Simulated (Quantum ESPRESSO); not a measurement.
# AlAs (F-43m): phonons by level of theory, part 2 of 2

Wanted: the same phonon run on AlAs (F-43m) at several levels.

Quantum ESPRESSO 7.5; DFT LDA, scalar-relativistic, plane waves, PseudoDojo norm-conserving pseudopotentials.

So far, mean static dielectric tensor (ions relaxed, fixed cell): step 6 (zone-centre analysis) 11.4; step 11 (PBE PseudoDojo norm-conserving, cell volume +5.6 %, cutoff 84 Ry) 11.5; step 17 (PBE D3(BJ) GBRV ultrasoft, cell volume +2.5 %, cutoff 40 Ry) 11.3.

## 18. Check by a frozen phonon, PBE+D3(BJ), GBRV ultrasoft

File frozen.in:

```
&CONTROL
  calculation = 'scf'
  prefix      = 'x'
  outdir      = './tmp'
  pseudo_dir  = './pseudo'
  tprnfor     = .true.
/
&SYSTEM
  ibrav           = 0
  nat             = 2
  ntyp            = 2
  ecutwfc         = 40.0
  ecutrho         = 240.0
  occupations     = 'fixed'
  nbnd            = 6
  vdw_corr        = 'grimme-d3'
  dftd3_version   = 4
  dftd3_threebody = .false.
/
&ELECTRONS
  conv_thr         = 1.0d-11
  mixing_beta      = 0.7
  electron_maxstep = 100
/
ATOMIC_SPECIES
 Al     26.9815  Al.upf
 As     74.9216  As.upf
CELL_PARAMETERS angstrom
    -2.835198264    0.000000000    2.835198264
     0.000000000    2.835198264    2.835198264
    -2.835198264    2.835198264    0.000000000
ATOMIC_POSITIONS crystal
 Al    -0.002645318   0.002645318   0.002645318
 As     0.250952671   0.249047329   0.249047329
K_POINTS automatic
 12 12 12 0 0 0
```

The run is started by

```bash
$ OMP_NUM_THREADS=1 mpirun -n 4 pw.x -nk 4 -in frozen.in > frozen.out
```

Wall time 16 s (4 MPI ranks of Arm Neoverse N1, shared host); 63 s of CPU time.

This step gave:

```yaml
gap_on_the_k_mesh: 1.380 eV
frequency_from_the_forces: 359.8 cm⁻¹
frequency_from_linear_response: 359.8 cm⁻¹
```

The forces give 359.8 cm⁻¹ against 359.8 cm⁻¹ from linear response after the sum rule.

## 19. Relaxation, Wu-Cohen GGA, GBRV ultrasoft

The potential files stay those of the level before; they were made for another functional, which input_dft overrides.

This step: DFT Wu-Cohen GGA, scalar-relativistic, plane waves, GBRV ultrasoft pseudopotentials (Quantum ESPRESSO 7.5).

File relax.in:

```
&CONTROL
  calculation   = 'vc-relax'
  prefix        = 'x'
  outdir        = './tmp'
  pseudo_dir    = './pseudo'
  tprnfor       = .true.
  tstress       = .true.
  forc_conv_thr = 2.0d-05
  etot_conv_thr = 1.0d-07
  nstep         = 40
/
&SYSTEM
  ibrav       = 0
  nat         = 2
  ntyp        = 2
  ecutwfc     = 48
  ecutrho     = 288.0
  input_dft   = 'wc'
  occupations = 'fixed'
  nbnd        = 6
/
&ELECTRONS
  conv_thr         = 1.0d-11
  mixing_beta      = 0.7
  electron_maxstep = 100
/
&IONS
/
&CELL
  press_conv_thr = 0.2
/
ATOMIC_SPECIES
 Al     26.9815  Al.upf
 As     74.9216  As.upf
CELL_PARAMETERS angstrom
    -2.812054437    0.000000000    2.812054437
     0.000000000    2.812054437    2.812054437
    -2.812054437    2.812054437    0.000000000
ATOMIC_POSITIONS crystal
 Al     0.000000000   0.000000000   0.000000000
 As     0.250000000   0.250000000   0.250000000
K_POINTS automatic
 10 10 10 0 0 0
```

The run is started by

```bash
$ OMP_NUM_THREADS=1 mpirun -n 4 pw.x -nk 4 -in relax.in > relax.out
```

It took 37 s on 4 MPI ranks.

The steps of the relaxation:

| step | energy less that of the first step (eV) | largest force (eV/Å) | pressure (GPa) | volume (Å³) |
| --- | --- | --- | --- | --- |
| 1 | 0.0000 | 0.0000 | 2.33 | 44.47 |
| 2 | -0.0061 | 0.0000 | 1.38 | 45.00 |
| 3 | -0.0094 | 0.0000 | 0.39 | 45.59 |
| 4 | -0.0097 | 0.0000 | 0.01 | 45.83 |
| 5 | -0.0097 | 0.0000 | 0.00 | 45.84 |
| 6 | -0.0097 | 0.0000 | 0.00 | 45.84 |

| conventional cell, symmetrised | before | after | change |
| --- | --- | --- | --- |
| a (Å) | 5.624 | 5.681 | +1.0 % |
| b (Å) | 5.624 | 5.681 | +1.0 % |
| c (Å) | 5.624 | 5.681 | +1.0 % |
| volume (Å³/atom) | 22.24 | 22.92 | +3.1 % |

The relaxed structure:

```
Al As
1.0
    -2.84051    0.00000    2.84051
     0.00000    2.84051    2.84051
    -2.84051    2.84051    0.00000
Al As
1 1
Direct
  0.00000 0.00000 0.00000
  0.25000 0.25000 0.25000
```

Numbers from this step:

- volume per atom: 22.92 Å³
- pressure: -0.002 GPa
- gap on the k-mesh: 1.329 eV

The volume changes by +3.1 % from the cell with which this run began.

## 20. Self-consistent run for the response, Wu-Cohen GGA, GBRV ultrasoft

File scf.in:

```
&CONTROL
  calculation = 'scf'
  prefix      = 'x'
  outdir      = './tmp'
  pseudo_dir  = './pseudo'
  tprnfor     = .true.
  tstress     = .true.
/
&SYSTEM
  ibrav       = 0
  nat         = 2
  ntyp        = 2
  ecutwfc     = 40.0
  ecutrho     = 240.0
  input_dft   = 'wc'
  occupations = 'fixed'
  nbnd        = 6
/
&ELECTRONS
  conv_thr         = 1.0d-12
  mixing_beta      = 0.7
  electron_maxstep = 100
/
ATOMIC_SPECIES
 Al     26.9815  Al.upf
 As     74.9216  As.upf
CELL_PARAMETERS angstrom
    -2.840513358    0.000000000    2.840513358
     0.000000000    2.840513358    2.840513358
    -2.840513358    2.840513358    0.000000000
ATOMIC_POSITIONS crystal
 Al     0.000000000   0.000000000   0.000000000
 As     0.250000000   0.250000000   0.250000000
K_POINTS automatic
 12 12 12 0 0 0
```

The run is started by

```bash
$ OMP_NUM_THREADS=1 mpirun -n 4 pw.x -nk 4 -in scf.in > scf.out
```

The job ended after 6.7 s (4 MPI ranks).

Numbers from this step:

```yaml
pressure: -0.01100 GPa
gap_on_the_k_mesh: 1.330 eV
```

## 21. Linear response at Γ, Wu-Cohen GGA, GBRV ultrasoft

It starts from a fresh copy of the ground state of step 20.

File ph.in:

```
phonons
&INPUTPH
  prefix = 'x'
  outdir = './tmp'
  fildyn = 'g.dyn'
  tr2_ph = 1.0d-18
  epsil  = .true.
/
0.000000000000 0.000000000000 0.000000000000
```

The run is started by

```bash
$ OMP_NUM_THREADS=1 mpirun -n 4 ph.x -nk 4 -in ph.in > ph.out
```

Elapsed: 78 s, on 4 MPI ranks.

This step gave:

| Item | Value |
| --- | --- |
| miss of the charge sum rule | 0.005370 e |
| largest acoustic frequency at the zone centre before the sum rule | -1 cm⁻¹ |
| highest optical zone-centre mode (no LO-TO term) | 353.8 cm⁻¹ |
| lowest optical zone-centre mode | 353.8 cm⁻¹ |
| mean high-frequency dielectric constant | 9.713 |
| largest Born charge in size (third of the trace) | 2.154 e |

Born charge (rows field, columns displacement), before the sum rule (e), principal values of the symmetric part by kind of site:

| atom | atoms with these values | low | middle | high | mean |
| --- | --- | --- | --- | --- | --- |
| Al1 | 1 | 2.15 | 2.15 | 2.15 | 2.15 |
| As2 | 1 | -2.15 | -2.15 | -2.15 | -2.15 |

In full for As2:

```
-2.15  0.00  0.00
 0.00 -2.15  0.00
 0.00  0.00 -2.15
```

The acoustic modes at Γ come out as far as 1.0 cm⁻¹ from zero, where they should vanish, a small numerical error; the Born charges miss their sum rule by 0.0054 e, which is good.

## 22. Modes with the sum rule, Wu-Cohen GGA, GBRV ultrasoft

File dynmat.in:

```
&INPUT
  fildyn = 'g.dyn'
  asr    = 'simple'
  fileig = 'dynmat.eig'
  lperm  = .true.
/
```

The run is started by

```bash
$ dynmat.x -in dynmat.in > dynmat.out
```

Run time: 0.48 s. Hardware: 1 thread.

Numbers from this step:

| Property | Result |
| --- | --- |
| mean static dielectric constant | 11.71 |

Unit eigenvectors of the mass-weighted matrix after the sum rule; no LO-TO term. Modes at Γ, with each element's share of the kinetic energy:

| mode | frequency (cm⁻¹) | symmetry | Al % | As % |
| --- | --- | --- | --- | --- |
| 1 | 0.0 | acoustic | 26 | 74 |
| 2 | 0.0 | acoustic | 26 | 74 |
| 3 | 0.0 | acoustic | 26 | 74 |
| 4 | 353.8 | T2 | 74 | 26 |
| 5 | 353.8 | T2 | 74 | 26 |
| 6 | 353.8 | T2 | 74 | 26 |

With Wu-Cohen GGA and GBRV ultrasoft the highest optical mode lies at 354 cm⁻¹, -1.4 % from the first level, in a cell 3.1 % larger.

## 23. Check by a frozen phonon, Wu-Cohen GGA, GBRV ultrasoft

File frozen.in:

```
&CONTROL
  calculation = 'scf'
  prefix      = 'x'
  outdir      = './tmp'
  pseudo_dir  = './pseudo'
  tprnfor     = .true.
/
&SYSTEM
  ibrav       = 0
  nat         = 2
  ntyp        = 2
  ecutwfc     = 40.0
  ecutrho     = 240.0
  input_dft   = 'wc'
  occupations = 'fixed'
  nbnd        = 6
/
&ELECTRONS
  conv_thr         = 1.0d-11
  mixing_beta      = 0.7
  electron_maxstep = 100
/
ATOMIC_SPECIES
 Al     26.9815  Al.upf
 As     74.9216  As.upf
CELL_PARAMETERS angstrom
    -2.840513358    0.000000000    2.840513358
     0.000000000    2.840513358    2.840513358
    -2.840513358    2.840513358    0.000000000
ATOMIC_POSITIONS crystal
 Al    -0.002640368   0.002640368  -0.002640368
 As     0.250950889   0.249049111   0.250950889
K_POINTS automatic
 12 12 12 0 0 0
```

The run is started by

```bash
$ OMP_NUM_THREADS=1 mpirun -n 4 pw.x -nk 4 -in frozen.in > frozen.out
```

Run time: 17 s. Hardware: 4 MPI ranks.

This step gave:

```
gap on the k-mesh              : 1.272 eV
frequency from the forces      : 353.7 cm⁻¹
frequency from linear response : 353.8 cm⁻¹
```

The forces give 353.7 cm⁻¹ against 353.8 cm⁻¹ from linear response after the sum rule.

## 24. Relaxation, vdW-DF-cx, GBRV ultrasoft

The potential files stay those of the level before; they were made for another functional, which input_dft overrides.

This step: DFT vdW-DF-cx, scalar-relativistic, plane waves, GBRV ultrasoft pseudopotentials (Quantum ESPRESSO 7.5).

Changes to relax.in since step 19:

```diff
@@ -17,3 +17,3 @@
   ecutrho     = 288.0
-  input_dft   = 'wc'
+  input_dft   = 'vdw-df-cx'
   occupations = 'fixed'
```

The run is started by

```bash
$ OMP_NUM_THREADS=1 mpirun -n 4 pw.x -nk 4 -in relax.in > relax.out
```

It took 91 s on 4 MPI ranks; 6 min of CPU time.

Step by step:

| step | energy less that of the first step (eV) | largest force (eV/Å) | pressure (GPa) | volume (Å³) |
| --- | --- | --- | --- | --- |
| 1 | 0.0000 | 0.0000 | 2.70 | 44.47 |
| 2 | -0.0082 | 0.0000 | 1.60 | 45.09 |
| 3 | -0.0126 | 0.0000 | 0.46 | 45.77 |
| 4 | -0.0130 | 0.0000 | 0.02 | 46.05 |
| 5 | -0.0130 | 0.0000 | 0.00 | 46.06 |
| 6 | -0.0131 | 0.0000 | 0.00 | 46.06 |

| conventional cell, symmetrised | before | after | change |
| --- | --- | --- | --- |
| a (Å) | 5.624 | 5.690 | +1.2 % |
| b (Å) | 5.624 | 5.690 | +1.2 % |
| c (Å) | 5.624 | 5.690 | +1.2 % |
| volume (Å³/atom) | 22.24 | 23.03 | +3.6 % |

Final coordinates:

```
Al As
1.0
    -2.84519    0.00000    2.84519
     0.00000    2.84519    2.84519
    -2.84519    2.84519    0.00000
Al As
1 1
Direct
  0.00000 0.00000 0.00000
  0.25000 0.25000 0.25000
```

This step gave:

```
volume per atom   : 23.03 Å³
pressure          : -0.003000 GPa
gap on the k-mesh : 1.426 eV
```

The volume changes by +3.6 % from the cell with which this run began.

## 25. Self-consistent run for the response, vdW-DF-cx, GBRV ultrasoft

Changes to scf.in since step 20:

```diff
@@ -14,3 +14,3 @@
   ecutrho     = 240.0
-  input_dft   = 'wc'
+  input_dft   = 'vdw-df-cx'
   occupations = 'fixed'
@@ -27,5 +27,5 @@
 CELL_PARAMETERS angstrom
-    -2.840513358    0.000000000    2.840513358
-     0.000000000    2.840513358    2.840513358
-    -2.840513358    2.840513358    0.000000000
+    -2.845185518    0.000000000    2.845185518
+     0.000000000    2.845185518    2.845185518
+    -2.845185518    2.845185518    0.000000000
 ATOMIC_POSITIONS crystal
```

The run is started by

```bash
$ OMP_NUM_THREADS=1 mpirun -n 4 pw.x -nk 4 -in scf.in > scf.out
```

Run time: 40 s. Hardware: 4 MPI ranks; 2.7 min of CPU time.

This step gave:

| Property | Result |
| --- | --- |
| pressure | -0.009 GPa |

## 26. Linear response at Γ, vdW-DF-cx, GBRV ultrasoft

It starts from a fresh copy of the ground state of step 25.

ph.in is that of step 21.

The run is started by

```bash
$ OMP_NUM_THREADS=1 mpirun -n 4 ph.x -nk 4 -in ph.in > ph.out
```

It took 2.7 min on 4 MPI ranks; 11 min of CPU time.

Read from the output:

```
miss of the charge sum rule                                       : 0.004930 e
largest acoustic frequency at the zone centre before the sum rule : 26.3 cm⁻¹
highest optical zone-centre mode (no LO-TO term)                  : 354.4 cm⁻¹
lowest optical zone-centre mode                                   : 354.4 cm⁻¹
mean high-frequency dielectric constant                           : 9.540
largest Born charge in size (third of the trace)                  : 2.159 e
```

Born charge (rows field, columns displacement), before the sum rule (e), principal values of the symmetric part by kind of site:

| atom | atoms with these values | low | middle | high | mean |
| --- | --- | --- | --- | --- | --- |
| Al1 | 1 | 2.15 | 2.15 | 2.15 | 2.15 |
| As2 | 1 | -2.16 | -2.16 | -2.16 | -2.16 |

In full for Al1:

```
2.15 0.00 0.00
0.00 2.15 0.00
0.00 0.00 2.15
```

The acoustic modes at Γ come out as far as 26.3 cm⁻¹ from zero, where they should vanish, a sizeable error of basis and grid or of the response kernel of this functional; the Born charges miss their sum rule by 0.0049 e, which is good.

## 27. Zone-centre analysis, vdW-DF-cx, GBRV ultrasoft

dynmat.in is that of step 22.

The run is started by

```bash
$ dynmat.x -in dynmat.in > dynmat.out
```

It took 0.47 s on 1 thread.

Numbers from this step:

```yaml
highest_optical_zone_centre_mode_no_lo_to_term: 353.8 cm⁻¹
lowest_optical_zone_centre_mode: 353.8 cm⁻¹
mean_static_dielectric_constant: 11.54
```

Unit eigenvectors of the mass-weighted matrix after the sum rule; no LO-TO term. Modes at Γ, with each element's share of the kinetic energy:

(Unchanged from step 22.)

With vdW-DF-cx and GBRV ultrasoft the highest optical mode lies at 354 cm⁻¹, -1.4 % from the first level, in a cell 3.6 % larger.

## 28. A frozen mode, vdW-DF-cx, GBRV ultrasoft

File frozen.in:

```
&CONTROL
  calculation = 'scf'
  prefix      = 'x'
  outdir      = './tmp'
  pseudo_dir  = './pseudo'
  tprnfor     = .true.
/
&SYSTEM
  ibrav       = 0
  nat         = 2
  ntyp        = 2
  ecutwfc     = 40.0
  ecutrho     = 240.0
  input_dft   = 'vdw-df-cx'
  occupations = 'fixed'
  nbnd        = 6
/
&ELECTRONS
  conv_thr         = 1.0d-11
  mixing_beta      = 0.7
  electron_maxstep = 100
/
ATOMIC_SPECIES
 Al     26.9815  Al.upf
 As     74.9216  As.upf
CELL_PARAMETERS angstrom
    -2.845185518    0.000000000    2.845185518
     0.000000000    2.845185518    2.845185518
    -2.845185518    2.845185518    0.000000000
ATOMIC_POSITIONS crystal
 Al    -0.002636032   0.002636032   0.002636032
 As     0.250949327   0.249050673   0.249050673
K_POINTS automatic
 12 12 12 0 0 0
```

The run is started by

```bash
$ OMP_NUM_THREADS=1 mpirun -n 4 pw.x -nk 4 -in frozen.in > frozen.out
```

It took 49 s on 4 MPI ranks; 3.2 min of CPU time.

This step gave:

```yaml
gap_on_the_k_mesh: 1.369 eV
frequency_from_the_forces: 353.6 cm⁻¹
```

The forces give 353.6 cm⁻¹ against 353.8 cm⁻¹ from linear response after the sum rule and 354.4 cm⁻¹ before it.

## 29. Relaxation, LDA, JTH PAW

The potential files change with the level, under the same file names as before.

This step: DFT LDA, scalar-relativistic, plane waves, JTH PAW pseudopotentials (Quantum ESPRESSO 7.5).

Changes to relax.in since step 24:

```diff
@@ -16,6 +16,5 @@
   ecutwfc     = 48
-  ecutrho     = 288.0
-  input_dft   = 'vdw-df-cx'
+  ecutrho     = 240.0
   occupations = 'fixed'
-  nbnd        = 6
+  nbnd        = 11
 /
```

The run is started by

```bash
$ OMP_NUM_THREADS=1 mpirun -n 4 pw.x -nk 4 -in relax.in > relax.out
```

The job ended after 52 s (4 MPI ranks; 3.5 min of CPU time).

Little changed from the start: no atom moved by 0.005 Å and no cell edge by 0.1 %.

This step gave:

```yaml
volume_per_atom: 22.27 Å³
pressure: 0 GPa
gap_on_the_k_mesh: 1.322 eV
```

## 30. Ground state, LDA, JTH PAW

Changes to scf.in since step 25:

```diff
@@ -13,6 +13,5 @@
   ecutwfc     = 40.0
-  ecutrho     = 240.0
-  input_dft   = 'vdw-df-cx'
+  ecutrho     = 200.0
   occupations = 'fixed'
-  nbnd        = 6
+  nbnd        = 11
 /
@@ -27,5 +26,5 @@
 CELL_PARAMETERS angstrom
-    -2.845185518    0.000000000    2.845185518
-     0.000000000    2.845185518    2.845185518
-    -2.845185518    2.845185518    0.000000000
+    -2.813283971    0.000000000    2.813283971
+     0.000000000    2.813283971    2.813283971
+    -2.813283971    2.813283971    0.000000000
 ATOMIC_POSITIONS crystal
```

The run is started by

```bash
$ OMP_NUM_THREADS=1 mpirun -n 4 pw.x -nk 4 -in scf.in > scf.out
```

It took 8.4 s on 4 MPI ranks; 33 s of CPU time.

Read from the output:

```
pressure : -0.002 GPa
```

## 31. Zone-centre response, LDA, JTH PAW

It starts from a fresh copy of the ground state of step 30.

ph.in is that of step 26.

The run is started by

```bash
$ OMP_NUM_THREADS=1 mpirun -n 4 ph.x -nk 4 -in ph.in > ph.out
```

It took 2.8 min on 4 MPI ranks.

This step gave:

- miss of the charge sum rule: 0.002960 e
- largest acoustic frequency at the zone centre before the sum rule: 1.86 cm⁻¹
- highest optical zone-centre mode (no LO-TO term): 358.5 cm⁻¹
- lowest optical zone-centre mode: 358.5 cm⁻¹
- mean high-frequency dielectric constant: 9.501
- largest Born charge in size (third of the trace): 2.139 e

Born charge (rows field, columns displacement), before the sum rule (e), principal values of the symmetric part by kind of site:

| atom | atoms with these values | low | middle | high | mean |
| --- | --- | --- | --- | --- | --- |
| Al1 | 1 | 2.14 | 2.14 | 2.14 | 2.14 |
| As2 | 1 | -2.14 | -2.14 | -2.14 | -2.14 |

In full for As2:

```
-2.14  0.00  0.00
 0.00 -2.14  0.00
 0.00  0.00 -2.14
```

The acoustic modes at Γ come out as far as 1.9 cm⁻¹ from zero, where they should vanish, a small numerical error; the Born charges miss their sum rule by 0.0030 e, which is good.

## 32. Zone-centre analysis, LDA, JTH PAW

dynmat.in is that of step 27.

The run is started by

```bash
$ dynmat.x -in dynmat.in > dynmat.out
```

The job ended after 0.48 s (1 thread).

Read from the output:

- mean static dielectric constant: 11.48

Unit eigenvectors of the mass-weighted matrix after the sum rule; no LO-TO term. The modes at Γ (shares of kinetic energy by element, %):

| mode | frequency (cm⁻¹) | symmetry | Al % | As % |
| --- | --- | --- | --- | --- |
| 1 | 0.0 | acoustic | 26 | 74 |
| 2 | 0.0 | acoustic | 26 | 74 |
| 3 | 0.0 | acoustic | 26 | 74 |
| 4 | 358.5 | T2 | 74 | 26 |
| 5 | 358.5 | T2 | 74 | 26 |
| 6 | 358.5 | T2 | 74 | 26 |

With LDA and JTH PAW the highest optical mode lies at 359 cm⁻¹, -0.1 % from the first level, in a cell 0.1 % larger.

## 33. All levels side by side

Simple sum rule. Levels:

| functional | potentials | ecutwfc (Ry) | k mesh | volume (Å³/atom) | pressure (GPa) | gap (eV) | optical mode 1 (cm⁻¹) | optical mode 2 (cm⁻¹) | optical mode 3 (cm⁻¹) | mean ε∞ | CPU time (s) |
| --- | --- | --- | --- | --- | --- | --- | --- | --- | --- | --- | --- |
| LDA | PseudoDojo norm-conserving | 80 | 12x12x12 | 22.24 | -0.12 | 1.323 | 358.9 | 358.9 | 358.9 | 9.454 | 2956 |
| PBE | PseudoDojo norm-conserving | 84 | 12x12x12 | 23.49 | 0 | 1.499 | 346.7 | 346.7 | 346.7 | 9.528 | 3394 |
| PBE+D3(BJ) | GBRV ultrasoft | 40 | 12x12x12 | 22.79 | 0 | 1.439 | 359.8 | 359.8 | 359.8 | 9.416 | 347.1 |
| Wu-Cohen GGA | GBRV ultrasoft | 40 | 12x12x12 | 22.92 | -0.01 | 1.33 | 353.8 | 353.8 | 353.8 | 9.713 | 336.3 |
| vdW-DF-cx | GBRV ultrasoft | 40 | 12x12x12 | 23.03 | -0.01 | 1.426 | 353.8 | 353.8 | 353.8 | 9.54 | 804.2 |
| LDA | JTH PAW | 40 | 12x12x12 | 22.27 | 0 | 1.322 | 358.5 | 358.5 | 358.5 | 9.501 | 701.1 |

## 34. What came out

| Quantity | Value |
| --- | --- |
| space group after relaxation | F-43m |
| volume per atom | 22.2 Å³ |
| gap on the k-mesh | 1.32 eV |
| highest optical zone-centre mode (no LO-TO term) | 358.9 cm⁻¹ |
| highest mode moved by the LO-TO term | 394.5 cm⁻¹ |
| mean high-frequency dielectric constant | 9.45 |
| largest Born charge in size (third of the trace) | 2.14 e |
| mean static dielectric constant | 11.4 |
| imaginary optical modes at the zone centre, first level (no q mesh in this session) | none |
| highest listed optical mode, LDA with PseudoDojo NC | 358.9 cm⁻¹ |
| highest listed optical mode, PBE with PseudoDojo NC | 346.7 cm⁻¹ |
| highest listed optical mode, PBE+D3(BJ) with GBRV ultrasoft | 359.8 cm⁻¹ |
| highest listed optical mode, Wu-Cohen GGA with GBRV ultrasoft | 353.8 cm⁻¹ |
| highest listed optical mode, vdW-DF-cx with GBRV ultrasoft | 353.8 cm⁻¹ |
| highest listed optical mode, LDA with JTH PAW | 358.5 cm⁻¹ |

What this shows: Counted from their means, the levels span 5.5 % in volume and 3.7 % in the highest listed mode. At the LDA level the optical modes of AlAs (F-43m) at the zone centre (no LO-TO term) lie at 359 cm⁻¹. Along the directions run, the highest mode that the macroscopic field moves lies at 395 cm⁻¹. Lattice motion raises the mean dielectric constant from 9.454 to 11.43. The Born charge of Al is 2.130 e against a formal charge of +3: moving the atom carries less polarisation than a rigid ion would, as is usual in tetrahedral, largely covalent crystals. The Lyddane-Sachs-Teller relation holds: (ωLO/ωTO)² is 1.21 and ε₀/ε∞ is 1.21. These are harmonic frequencies at zero temperature: anharmonic shifts and linewidths and thermal expansion are left out.

[Host names and launcher messages were left out of these logs when they were recorded.]

[Logs are printed without paths, hosts, clocks, repeated set-up lines and the standing remarks that a program may print on its own settings, such as how far it seeks lower states.]

[Hosts, paths, dates, database ids (printed as entryN), source tags and the programs' standing remarks are cut or masked in the printed files.]
